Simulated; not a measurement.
**Effective band structure of Li3Bi**

Aim: the bands of Li3Bi unfolded onto the small cell's zone, to see what the superstructure does to them.

Method: DFT, LDA, plane-wave PAW, default files, scalar-relativistic, in the first sound run; inputs show where later runs differ.

**1. Set-up**

It takes space group Fm-3m (No. 225, cubic). The conventional cell has a = 6.691 Å, b = 6.691 Å, c = 6.691 Å, α = 90.00°, β = 90.00°, γ = 90.00°. Bi has 8 Li at 2.90 Å nearest. Nearest to Li lie 4 Bi at 2.90 Å and 4 Li at 2.90 Å. Li has 8 Li at 2.90 Å nearest. Farther neighbours are not listed.

**2. Effective bands**

The supercell folds the bands of 4 small cells together. Projecting each state on the small cell's wave vectors undoes that and gives the initial-state part of what angle-resolved photoemission maps, without matrix elements.

Contents of input.yaml:

```yaml
crystal:
  lattice:
    - [0.0, 3.3454961995, 3.3454961995]
    - [3.3454961995, 0.0, 3.3454961995]
    - [3.3454961995, 3.3454961995, 0.0]
  atoms:
    - { symbol: Bi, position: [0.0, 0.0, 0.0] }
    - { symbol: Li, position: [0.25, 0.25, 0.25] }
    - { symbol: Li, position: [0.5, 0.5, 0.5] }
    - { symbol: Li, position: [0.75, 0.75, 0.75] }
kpoints:
  mp_grid: { grid: [6, 6, 6] }
  band_path:
    path:
      - [[0.0, 0.0, 0.0], [0.5, 0.0, 0.5], [0.625, 0.25, 0.625]]
      - [[0.375, 0.375, 0.75], [0.0, 0.0, 0.0], [0.5, 0.5, 0.5], [0.5, 0.25, 0.75], [0.5, 0.0, 0.5]]
    npoints: 8
scf:
  occupations: { method: fermi_dirac, width: 0.02 }
  n_extra_bands: 10
hamiltonian:
  xc: lda
  pseudopotentials: { kind: paw }
output:
  forces: true
  stress: true
  dos:
    projected: true
    de: 0.05
    e_range: [-30, 12]
    nscf_kmesh: { grid: [10, 10, 10] }
  fatbands: true
  eigenstates:
    kpoints:
      - [0.0, 0.0, 0.0]
      - [0.08333333, 0.0, 0.08333333]
      - [0.16666667, 0.0, 0.16666667]
      - [0.25, 0.0, 0.25]
      - [0.33333333, 0.0, 0.33333333]
      - [0.41666667, 0.0, 0.41666667]
      # [... 42 more points ...]
      - [-0.33333333, -0.33333333, 0.0]
      - [-0.41666667, -0.41666667, 0.0]
    e_range: [-12.0, 8.0]
    unfold: { supercell_matrix: [[2, 1, 1], [1, 2, 1], [1, 1, 2]] }
  write_density: true
  write_potential: true
  elf: true
  volumetric_format: npy
```

Run with:

```
> dft run input.yaml --threads 4 --pin off --max-ram 10240MiB --backend cpu --events-out ev --progress --plain --runs-dir out
```

Numbers of over 12 decimals in the logs are rounded to 6 here.

The log of the run:

```text
scf.n_extra_bands = 10 over 12 filled bands (N_el = 24.0): the run solves 22 bands
Engine: dft, x86_64-unknown-linux-gnu
Pseudopotentials: kind: paw
Pseudopotential: Bi, paw, valence charge 15, recommended cutoff 420 eV (normal), Bi.paw
Pseudopotential: Li, paw, valence charge 3, recommended cutoff 420 eV (normal), Li.paw
Functional definition: SPW92
  exchange = slater_x
  correlation = pw_c
Crystal: 4 atoms, lattice volume = 74.888 Å³
Basis set: ecut = 420 eV, 1459 PW (Γ)
Bands: 22, of which v1, the nominal top of the filled ones, is band 12 counted from 1 (11 counted from 0)
Symmetry: 48 space group operations
Space group: Fm-3m (ITA 225), of the structure as read, at distance tolerance 4.2e-5 Å
k-points: 16 of 216
Non-local potential: Bi, projectors of the file, l = 0: 2, l = 1: 2, l = 2: 2, l = 3: 2
Non-local potential: Li, projectors of the file, l = 0: 3, l = 1: 2, l = 2: 1
PAW form: soft (Blöchl's): semilocal exchange-correlation on the pseudo side does not see the compensation charge
PAW frozen core: Bi, regenerated for the run's functional, and the local potential with it (the file was generated under x = pbe(κ = 0.804, μ = 0.219515), c = pbe(β = 0.066725))
PAW one-centre angular grid: Bi, 590 points (default); XC on 64 Gauss nodes
PAW one-centre angular grid: Li, 110 points (default); XC on 64 Gauss nodes
Initial density: superposition of atomic densities (neutral atoms: chi_scale 0, normalization atom), corrected by the library's trained network
Initial wavefunctions: pseudopotential atomic-orbital guess
Functional: x = slater, c = lda
SCF iter   1: F=—  HF=-12693.213734 eV  |F-HF|=—  |Δ(HF+E_count)|=         —  Δρ=4.68e-3  dr2=5.47e-3  ethr=1.77e-3  ⟨swp⟩=4.3  Hψ=1451  notcnv=0  defer=6
preconditioner: auto → none  [insulator: Δε(μ)=0.444 eV  Ē_g=10.533 eV  σ=0.020 eV  W_gap=1.00  n_scr=14 (ndim 8)  ℏωp=12.1 eV  f_vac=0.000  D(μ)=0.00/eV (n_scr^D=0)  ε∞_Penn≈2.3]
SCF iter   2: F=—  HF=-12693.202971 eV  |F-HF|=—  |Δ(HF+E_count)|=   1.08e-2  Δρ=1.82e-3  dr2=8.62e-4  ethr=2.28e-5  ⟨swp⟩=2.0  Hψ=780  notcnv=0  defer=52
SCF iter   3: F=—  HF=-12693.201152 eV  |F-HF|=—  |Δ(HF+E_count)|=   1.82e-3  Δρ=2.02e-4  dr2=2.08e-5  ethr=3.59e-6  ⟨swp⟩=2.0  Hψ=584  notcnv=0  defer=52
SCF iter   4: F=—  HF=-12693.201148 eV  |F-HF|=—  |Δ(HF+E_count)|=   3.57e-6  Δρ=5.66e-5  dr2=2.64e-6  ethr=8.67e-8  ⟨swp⟩=2.0  Hψ=444  notcnv=0  defer=52
SCF iter   5: F=—  HF=-12693.201148 eV  |F-HF|=—  |Δ(HF+E_count)|=   4.58e-7  Δρ=1.47e-5  dr2=3.02e-7  ethr=1.10e-8  ⟨swp⟩=2.0  Hψ=444  notcnv=0  defer=52
SCF iter   6: F=-12693.201148 eV  HF=-12693.201148 eV  |F-HF|=4.96e-9  |Δ(HF+E_count)|=   8.32e-8  Δρ=2.39e-6  dr2=7.03e-9  ethr=4.17e-10  ⟨swp⟩=13.5  Hψ=2252  notcnv=0
SCF 1 converged in 6 iterations: F = -12693.201148 eV  dr2 = 7.03e-9
  greatest PAW one-centre occupation: 1.000 electrons in one spin orbital (limit 2), on the Li atom at site 3 (counted from 0), in its partial waves of l = 0
NSCF: frozen V_eff on 50 k-points
NSCF: frozen V_eff on 47 k-points
[...]
SCF converged after 6 iterations
Free energy (F): -12693.201148 eV
Harris-Foulkes:  -12693.201148 eV  (|F-HF|=4.96e-9)
Internal energy: -12693.201147 eV  (E = F + TS)
E sigma→0 (E₀):  -12693.201147 eV
Entropy (-TS):   -0.000000 eV (-0.000 meV/atom)
Fermi energy:    6.070140 eV
--- Per-component energies (eV) ---
  E_band       = -384.066872
  E_kinetic    = 371.254034
  E_local      = -2050.541523  (includes V_loc(G=0)·N_el)
  E_nonlocal   = 461.966863
  E_hartree    = 671.840198
  E_xc         = -182.092922
  E_vxc        = -186.066234  (∫ρ·V_xc dr)
  E_paw        = -10409.341395  (= ΣΔE_a)
  E_vpaw       = -324.362943  (= ΣTr[D̂ρ^β])
  E_aug_tail   = -0.000496  (compensation charges beyond the density's cutoff)
  E_ewald      = -1556.281022
  E_core_change = -0.004885  (= ΣΔE_core)
  E_smearing   = -0.000000  (= −TS)
  E_closure    = 0.000000  (closes the sum)
  Σ components = -12693.201148   (vs F -12693.201148, Δ=0.00e0)
--- Forces (eV/Å), atoms counted from 1 ---
  atom   1  Bi    -0.00000000     0.00000000     0.00000000
  atom   2  Li     0.00000000    -0.00000000    -0.00000000
  atom   3  Li     0.00000000    -0.00000000     0.00000000
  atom   4  Li     0.00000000     0.00000000     0.00000000
  max |Σ_I F_I| component: 3.24e-17 eV/Å
--- Stress (GPa, compression-positive) ---
       -2.003792       0.000000       0.000000
        0.000000      -2.003792       0.000000
       -0.000000       0.000000      -2.003792
  P = ⅓ Tr σ = -2.0038 GPa (-20.038 kbar)
--- Band table (eV; the first three rows and the last of 16) ---
  k-point 0: bands = [... 8 lower, -4.9130, 5.8531, 5.8531, 5.8531, 6.8772, 8.7897, 8.7897, 8.7897, ... 6 higher]
  k-point 1: bands = [... 8 lower, -4.8121, 4.1953, 5.6237, 5.6237, 7.5035, 9.0236, 9.0236, 9.9226, ... 6 higher]
  k-point 2: bands = [... 8 lower, -4.5870, 2.6236, 5.3084, 5.3084, 7.5147, 8.3359, 8.3359, 10.8986, ... 6 higher]
  k-point 15: bands = [... 8 lower, -4.2887, 2.7273, 3.2992, 3.4207, 7.4053, 9.7375, 10.1807, 11.9203, ... 6 higher]
```

The job ended after 2.9 s (4 threads of Intel Xeon Platinum 8488C (Sapphire Rapids), shared host; peak memory 0.48 GiB; 9.7 s of CPU time).

The column dr2 measures how far the density is from self-consistency, as an energy; F and HF (Harris–Foulkes) agree once it is small.

This step gave:

- free energy: -12693.2011 eV
- Fermi energy: 6.070 eV
- symmetry operations: 48
- pressure: -2.004 GPa
- gap on the k-mesh: 0.4341 eV
- zero of energy: valence-band maximum
- share of occupied states in no projected shell: 0.0156 of the occupied states in the window
- gap on the path: 0.4265 eV
- least direct gap on the path: 1.024 eV
- valence top on path: 0.0076 eV

A(k,E), total over k along the path and E. Zero: valence-band maximum.

Values in eV⁻¹, 12 rows by 16 columns, each cell a mean:
```
0.01 0.18 0.40 0.29 0.19 0.17 0.16 0.02 0.01 0.33 0.11 0.13 0.07 0.21 0.10 0.18
0.02 0.04 0.59 0.91 0.37 0.11 0.16 0.02 0.02 0.05 0.58 0.26 0.29 0.85 0.27 0.11
0.04 0.01 0.15 0.51 0.56 0.18 0.16 0.05 0.03 0.02 0.47 0.50 0.16 0.51 0.68 0.26
0.10 0.02 0.19 0.13 0.20 0.14 0.06 0.10 0.13 0.14 0.25 0.25 0.60 0.15 0.20 0.08
0.08 0.08 0.12 0.21 0.19 0.12 0.05 0.03 0.08 0.03 0.26 0.59 0.24 0.24 0.39 0.11
0.08 0.05 0.11 0.10 0.24 0.36 0.05 0.07 0.05 0.04 0.20 0.19 0.31 0.08 0.31 0.37
0.02 0.22 0.18 0.01 0.05 0.20 0.36 0.09 0.04 0.16 0.14 0.03 0.03 0.02 0.03 0.22
0.00 0.02 0.02 0.00 0.01 0.01 0.03 0.01 0.00 0.11 0.01 0.01 0.01 0.01 0.01 0.01
0.00 0.01 0.00 0.00 0.00 0.01 0.01 0.00 0.00 0.01 0.01 0.00 0.00 0.00 0.00 0.01
0.01 0.01 0.00 0.00 0.00 0.00 0.01 0.01 0.01 0.01 0.00 0.00 0.00 0.00 0.00 0.00
0.03 0.05 0.02 0.01 0.01 0.03 0.05 0.03 0.03 0.03 0.01 0.01 0.01 0.01 0.01 0.03
0.34 0.20 0.08 0.05 0.06 0.08 0.14 0.30 0.33 0.19 0.08 0.07 0.07 0.05 0.07 0.09
```
Columns: k along the path (Å⁻¹) from 0 to 8.73 (not evenly spaced); rows upwards: E (eV) from -11.5 to 7.21.

Electronic bands along the path, in eV, zero at the valence-band maximum; v1 is the highest filled band, c1 the lowest empty one:

| point | v4 | v3 | v2 | v1 | c1 | c2 | c3 | c4 |
| --- | --- | --- | --- | --- | --- | --- | --- | --- |
| Γ | -10.77 | 0.00 | 0.00 | 0.00 | 1.02 | 2.94 | 2.94 | 2.94 |
| halfway | -10.48 | -2.16 | -1.40 | -1.40 | 1.61 | 2.95 | 4.40 | 4.67 |
| X | -10.14 | -3.36 | -2.18 | -2.18 | 0.43 | 2.97 | 6.66 | 6.66 |
| halfway | -10.14 | -3.29 | -2.47 | -2.08 | 0.74 | 3.26 | 6.12 | 6.19 |
| U | -10.16 | -3.09 | -2.95 | -1.80 | 1.22 | 4.15 | 5.11 | 5.40 |
| jump to K | -10.16 | -3.09 | -2.95 | -1.80 | 1.22 | 4.15 | 5.11 | 5.40 |
| halfway | -10.47 | -2.68 | -1.67 | -0.30 | 1.97 | 3.03 | 3.62 | 3.79 |
| Γ | -10.77 | 0.00 | 0.00 | 0.00 | 1.02 | 2.94 | 2.94 | 2.94 |
| halfway | -10.56 | -2.54 | -0.40 | -0.40 | 1.68 | 2.85 | 2.85 | 4.68 |
| L | -10.31 | -3.82 | -0.66 | -0.66 | 1.63 | 2.15 | 2.15 | 5.35 |
| halfway | -10.23 | -3.54 | -2.06 | -1.45 | 2.07 | 2.67 | 4.26 | 5.87 |
| W | -10.14 | -2.86 | -2.86 | -2.50 | 2.33 | 3.32 | 4.87 | 4.87 |
| halfway | -10.14 | -3.23 | -2.41 | -2.36 | 1.11 | 3.50 | 5.05 | 6.72 |
| X | -10.14 | -3.36 | -2.18 | -2.18 | 0.43 | 2.97 | 6.66 | 6.66 |

Of the projections kept (Bi s, Bi p, Li s, not projected), the largest for each band there; the rest of the weight can lie on other orbitals:

| point | v4 | v3 | v2 | v1 | c1 | c2 | c3 | c4 |
| --- | --- | --- | --- | --- | --- | --- | --- | --- |
| Γ | Bi s 0.60 | Bi p 0.97 | Bi p 0.97 | Bi p 0.97 | Li s 0.60 | not projected 1.00 | not projected 1.00 | not projected 1.00 |
| X | Bi s 0.94 | Bi p 0.64 | Bi p 0.92 | Bi p 0.92 | Li s 0.91 | Li s 0.98 | not projected 0.93 | not projected 0.93 |
| U | Bi s 0.96 | Bi p 0.69 | Bi p 0.69 | Bi p 0.90 | Li s 0.79 | not projected 0.61 | not projected 0.92 | Li s 0.42 |
| K | Bi s 0.96 | Bi p 0.69 | Bi p 0.69 | Bi p 0.90 | Li s 0.79 | not projected 0.61 | not projected 0.92 | Li s 0.42 |
| Γ | Bi s 0.60 | Bi p 0.97 | Bi p 0.97 | Bi p 0.97 | Li s 0.60 | not projected 1.00 | not projected 1.00 | not projected 1.00 |
| L | Bi s 0.84 | Bi p 0.56 | Bi p 0.95 | Bi p 0.95 | Li s 0.78 | not projected 1.00 | not projected 1.00 | Li s 0.85 |

The electronic bands as a text plot (rows in eV, shown from -8.0 to 4.5 only):

```
    4.2 |++  +++          ++++++ ++  +++++++          +    ++
    3.7 |  +++           +  +++++++++    ++                + +
    3.2 | +++++++++++++++     ++++++++  ++++         +  +++   +++
    2.7 |++                           ++    +++     ++++
    2.2 |  +++                  +++            +++++++++++++
    1.6 | +   ++           +++++   +++   ++++++++++++       +
    1.1 |+      ++      +++           +++                    +
    0.6 |         ++++++                                      +++
    0.1 |**                      **********
   -0.4 | ***                 ***  ***  *  *******
   -1.0 |  ***              **   **      **       ****
   -1.5 |    *****         *    *  **                **
   -2.0 |     **  *********   ** **        *          ***      **
   -2.5 |       **     **   **  *           *          ********
   -3.0 |         ***  *********             **         *******
   -3.6 |            **                        *********       **
   -4.1 |
   -4.6 |
   -5.1 |
   -5.6 |
   -6.2 |
   -6.7 |
   -7.2 |
   -7.7 |
         Γ           X  U|K            Γ         L        W     X
```

Peaks of A(k,E) at the labelled points: for each region the eleven nearest the zero at most, each over 6 % of that point's highest, and the highest may be left out; weight and spread sum the levels within three half widths or 0.3 eV, so near peaks share levels. Peaks of the spectral function:

| point | weight on | E (eV) | A (1/eV) | weight near the peak | rms spread of levels (eV) |
| --- | --- | --- | --- | --- | --- |
| Γ | total | -10.76 | 1.045 | 0.656 | 0 |
| Γ | total | 0 | 0.178 | 0.098 | 0 |
| Γ | total | 1.02 | 0.61 | 0.38 | 0 |
| H | total | 0 | 0.818 | 0.504 | 0 |
| H | total | 4.5 | 3.854 | 2.412 | 0 |
| N | total | -10.14 | 0.318 | 0.199 | 0 |
| N | total | -2.18 | 1.499 | 0.939 | 0 |
| N | total | 0.44 | 0.402 | 0.244 | 0 |
| N | total | 2.98 | 0.783 | 0.49 | 0 |
| N | total | 6.66 | 0.214 | 0.132 | 0 |
| P | total | -10.76 | 0.204 | 0.127 | 0 |
| P | total | 0 | 1.935 | 1.199 | 0 |
| P | total | 1.02 | 0.506 | 0.257 | 0 |
| P | total | 2.94 | 2.363 | 1.471 | 0 |
| P | total | 4.5 | 0.505 | 0.289 | 0 |

Edge weights, by row:

| state (among the solved points) | E (eV) | k1 | k2 | k3 | weight |
| --- | --- | --- | --- | --- | --- |
| valence top | 0.011 | 0.6875 | 0.8125 | 0.75 | 0.379 |
| valence top | 0.011 | 0.1875 | 0.3125 | 0.25 | 0.379 |
| valence top | 0.011 | 0.4375 | 0.5625 | 0.5 | 0.21 |
| valence top | 0.011 | 0.9375 | 0.0625 | 0 | 0.033 |
| conduction bottom | 0.434 | 0.75 | 0.75 | 0.25 | 0.256 |
| conduction bottom | 0.434 | 0.25 | 0.25 | 0.75 | 0.256 |
| conduction bottom | 0.434 | 0.5 | 0.5 | 0 | 0.244 |
| conduction bottom | 0.434 | 0 | 0 | 0.5 | 0.244 |

The DOS has structure finer than the step of the table below, so its rows give means over 1 eV, whole bins alone (the curve runs from -23.2 to 7.66 eV). Peaks (eV: height): total -21.7: 100; Bi 6p -3.2: 2.71, -2.0: 2.05; Bi 6s -10.2: 5.94; Li 2s -10.3: 0.820, -3.2: 1.36, 1.9: 1.91, 3.4: 1.10; Li 2p* 2.0: 1.56, 3.4: 1.59, 5.2: 1.61, 6.2: 2.22.

* holds the states left over by the projection beside any projected weight of its own. The DOS by E, zero at the valence-band maximum; means over each step; values in states/eV/cell:

| E (eV) | total | Bi 6p | Bi 6s | Li 2s | Li 2p* | Bi 5d |
| --- | --- | --- | --- | --- | --- | --- |
| -22 | 10.00 | 1.6e-4 | 1.5e-5 | 0.00519 | 0 | 9.99 |
| -21 | 0 | 0 | 0 | 0 | 0 | 0 |
| -20 | 0 | 0 | 0 | 0 | 0 | 0 |
| -19 | 0 | 0 | 0 | 0 | 0 | 0 |
| -18 | 0 | 0 | 0 | 0 | 0 | 0 |
| -17 | 0 | 0 | 0 | 0 | 0 | 0 |
| -16 | 0 | 0 | 0 | 0 | 0 | 0 |
| -15 | 0 | 0 | 0 | 0 | 0 | 0 |
| -14 | 0 | 0 | 0 | 0 | 0 | 0 |
| -13 | 0 | 0 | 0 | 0 | 0 | 0 |
| -12 | 0 | 0 | 0 | 0 | 0 | 0 |
| -11 | 0.260 | 4.0e-5 | 0.176 | 0.0841 | 2.3e-4 | 0 |
| -10 | 1.74 | 4.6e-4 | 1.50 | 0.238 | 0.00566 | 1.6e-4 |
| -9 | 0 | 0 | 0 | 0 | 0 | 0 |
| -8 | 0 | 0 | 0 | 0 | 0 | 0 |
| -7 | 0 | 0 | 0 | 0 | 0 | 0 |
| -6 | 0 | 0 | 0 | 0 | 0 | 0 |
| -5 | 0 | 0 | 0 | 0 | 0 | 0 |
| -4 | 0.229 | 0.136 | 0.00199 | 0.0896 | 0.00185 | 0 |
| -3 | 1.88 | 1.25 | 0.0459 | 0.554 | 0.0338 | 5.1e-4 |
| -2 | 2.08 | 1.68 | 0.0273 | 0.255 | 0.116 | 5.3e-4 |
| -1 | 1.57 | 1.37 | 0.0127 | 0.0751 | 0.111 | 1.9e-4 |
| 0 | 0.250 | 0.230 | 0.00156 | 0.00578 | 0.0125 | 0 |
| 1 | 0.421 | 0.0276 | 0.0185 | 0.293 | 0.0820 | 4.3e-4 |
| 2 | 1.74 | 0.121 | 0.128 | 0.788 | 0.697 | 0.00107 |
| 3 | 2.03 | 0.146 | 0.0183 | 0.699 | 1.17 | 6.9e-4 |
| 4 | 1.89 | 0.168 | 0.0198 | 0.535 | 1.17 | 6.1e-4 |
| 5 | 2.14 | 0.199 | 0.0128 | 0.537 | 1.39 | 5.5e-4 |
| 6 | 2.08 | 0.166 | 0.00951 | 0.400 | 1.51 | 3.7e-4 |
| 7 | 1.69 | 0.131 | 0.00681 | 0.311 | 1.24 | 2.8e-4 |

Simulated valence spectra by photon energy, shown to 13 eV, since a deeper line would dwarf them at some energies; the 100 % can be that line's tail at the edge; this run's widths, added to any smearing of the DOS itself: Gaussian 0.35 eV, Lorentzian 0.1 eV plus 0.08 an eV of depth. Table of intensity by binding energy, zero at the valence-band maximum; values in % of the maximum within 13 eV:

| binding energy (eV) | 21.2 eV | 40.8 eV | 1486.7 eV | 5414.7 eV | 5950 eV |
| --- | --- | --- | --- | --- | --- |
| -1.0 | 1.57 | 3.05 | 4.45 | 3.15 | 3.00 |
| -0.5 | 2.71 | 4.22 | 5.61 | 4.31 | 4.13 |
| 0.0 | 13.1 | 14.1 | 15.1 | 14.2 | 13.9 |
| 0.5 | 49.5 | 48.7 | 47.8 | 48.7 | 47.9 |
| 1.0 | 81.2 | 79.4 | 76.1 | 78.4 | 77.1 |
| 1.5 | 94.1 | 92.9 | 87.1 | 89.8 | 88.4 |
| 2.0 | 98.8 | 99.1 | 90.7 | 93.3 | 91.9 |
| 2.5 | 75.4 | 78.3 | 69.7 | 70.8 | 69.7 |
| 3.0 | 71.8 | 77.5 | 65.0 | 65.5 | 64.5 |
| 3.5 | 54.5 | 60.7 | 49.0 | 48.6 | 47.8 |
| 4.0 | 13.0 | 16.4 | 15.8 | 14.0 | 13.6 |
| 4.5 | 4.40 | 7.20 | 9.26 | 7.05 | 6.78 |
| 5.0 | 2.43 | 5.25 | 8.07 | 5.66 | 5.40 |
| 5.5 | 1.64 | 4.58 | 7.89 | 5.31 | 5.04 |
| 6.0 | 1.25 | 4.33 | 8.13 | 5.38 | 5.09 |
| 6.5 | 1.05 | 4.30 | 8.64 | 5.71 | 5.41 |
| 7.0 | 0.969 | 4.39 | 9.42 | 6.30 | 5.99 |
| 7.5 | 0.992 | 4.58 | 10.6 | 7.26 | 6.93 |
| 8.0 | 1.15 | 4.88 | 12.3 | 8.84 | 8.49 |
| 8.5 | 1.54 | 5.32 | 15.3 | 11.7 | 11.3 |
| 9.0 | 2.51 | 6.04 | 21.5 | 17.9 | 17.5 |
| 9.5 | 5.37 | 7.53 | 38.0 | 35.0 | 34.7 |
| 10.0 | 13.4 | 11.2 | 82.1 | 81.3 | 81.2 |
| 10.5 | 15.3 | 13.5 | 90.2 | 89.3 | 89.2 |
| 11.0 | 6.93 | 10.4 | 47.0 | 42.9 | 42.5 |
| 11.5 | - | 8.99 | 28.4 | 22.6 | 22.0 |
| 12.0 | - | 9.05 | 23.2 | 16.2 | 15.5 |
| 12.5 | - | 9.65 | 22.0 | 14.1 | 13.3 |

Maxima picked by a test of local sharpness, so broad peaks and shoulders can be missing; peaks within 0.45 eV of a curve's cut are left out. Valence peaks, by row:

| photon energy (eV) | binding energy (eV) | height (% of the maximum within 13 eV) | main shell | its share (%) |
| --- | --- | --- | --- | --- |
| 21.2 | 10.32 | 16.95 | Bi 6s | 76.59 |
| 21.2 | 3.17 | 78.9 | Bi 6p | 85.37 |
| 21.2 | 1.92 | 100 | Bi 6p | 94.48 |
| 40.8 | 21.77 | 910.3 | Bi 5d | 99.99 |
| 40.8 | 10.42 | 13.67 | Li 2s | 51.16 |
| 40.8 | 3.22 | 85.82 | Bi 6p | 73.35 |
| 40.8 | 1.92 | 100 | Bi 6p | 88.68 |
| 1487 | 21.77 | 1752 | Bi 5d | 99.99 |
| 1487 | 10.27 | 100 | Bi 6s | 87.99 |
| 1487 | 3.17 | 70.02 | Bi 6p | 86.35 |
| 1487 | 1.87 | 91.97 | Bi 6p | 92.39 |
| 5415 | 21.77 | 931 | Bi 5d | 99.98 |
| 5415 | 10.27 | 100 | Bi 6s | 93.66 |
| 5415 | 3.17 | 70.66 | Bi 6p | 90.4 |
| 5415 | 1.87 | 94.64 | Bi 6p | 94.84 |
| 5950 | 21.77 | 850.9 | Bi 5d | 99.98 |
| 5950 | 10.27 | 100 | Bi 6s | 94.19 |
| 5950 | 3.17 | 69.55 | Bi 6p | 90.54 |
| 5950 | 1.87 | 93.19 | Bi 6p | 94.95 |

Broadened DOS, unweighted empty DOS against E, zero at the valence-band maximum; read off at these points:

E (eV), broadened DOS, unweighted empty DOS (states/eV/cell) and a bar:
```
    -0.94       0.00 
    -0.74       0.00 
    -0.54       0.00 
    -0.34       0.00 
    -0.04       0.00 
     0.16       0.01 
     0.36       0.03 
     0.56       0.11 #
     0.76       0.23 ###
     0.96       0.37 #####
     1.26       0.68 ########
     1.46       1.11 ##############
     1.66       1.87 #######################
     1.86       2.42 ##############################
     2.06       2.00 #########################
     2.26       1.19 ###############
     2.56       1.11 ##############
     2.76       1.55 ###################
     2.96       2.04 #########################
     3.16       2.37 #############################
     3.26       2.44 ##############################
     3.36       2.43 ##############################
     3.56       2.25 ############################
     3.86       1.97 ########################
     4.06       1.85 #######################
     4.26       1.80 ######################
     4.46       1.87 #######################
     4.66       1.97 ########################
     4.86       2.05 #########################
     5.16       2.22 ###########################
     5.26       2.23 ###########################
     5.36       2.18 ###########################
     5.56       1.99 #########################
     5.76       1.87 #######################
     5.96       2.00 #########################
     6.16       2.26 ############################
     6.26       2.31 ############################
     6.46       2.20 ###########################
     6.66       2.00 #########################
     6.86       1.81 ######################
     7.06       1.64 ####################
```

(Part 1 of 2 ends here.)

[Logs are printed without paths, hosts, clocks, repeated set-up lines and the standing remarks that a program may print on its own settings, such as how far it seeks lower states.]

[Hosts, paths, dates, database ids (printed as entryN), source tags and the programs' standing remarks are cut or masked in the printed files.]

[Maps of the electrostatic potential energy from the program leave out the sawtooth potential of an applied field or a dipole correction, so their vacuum need not be flat; work functions include it.]
